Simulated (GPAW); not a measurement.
Planning a run of GPAW 26.7.0 on LiCl (Fm-3m). The input:

```python
import json
import numpy as np
from gpaw.mpi import world
from gpaw.response.g0w0 import G0W0

gw = G0W0('full.gpw',
    filename='gw',
    kpts=[0],
    bands=(2, 6),
    ecut=175,
    nbands=178,
    integrate_gamma='WS',
    ppa=True)
gw.calculate()
res = {mode: {k: v for k, v in r.items() if k != 'sigma_eskwn'}
       for mode, r in gw.all_results.items()}

if world.rank == 0:
    with open('result.json', 'w') as f:
        json.dump(res, f, default=lambda x: x.tolist())
```

```sh
mpirun -n 4 gpaw python run.py
```

The stored states that it reads are on a 6×6×6 mesh. Symmetry: Fm-3m, No. 225, cubic system. The conventional cell has a = 5.143 Å, b = 5.143 Å, c = 5.143 Å, α = 90.00°, β = 90.00°, γ = 90.00°. Nearest to Li lie 6 Cl at 2.57 Å. Nearest to Cl lie 6 Li at 2.57 Å. Farther neighbours and most contacts between anions are not listed.

Q: How long will it take on 4 MPI ranks of Intel Xeon Platinum 8375C at 2.90GHz (Ice Lake), shared host, and how much memory?

It took 1.8 min; on shared hardware allow 53 s to 3.6 min. Peak host memory was 1.1 GiB.

The screening grows as filled bands × empty bands × pairs of k points, times the square of the screening basis for the matrix.

[Paths, hosts, dates, memory and timing lines, banners, echoed tables and standing remarks are left out of the program output.]

[Logs are printed without paths, hosts, clocks, repeated set-up lines and the standing remarks that a program may print on its own settings, such as how far it seeks lower states.]

[Runs of the session that timed out or met a known fault of the program may be left out.]

[Hosts, paths, dates, database ids (printed as entryN), source tags and the programs' standing remarks are cut or masked in the printed files.]
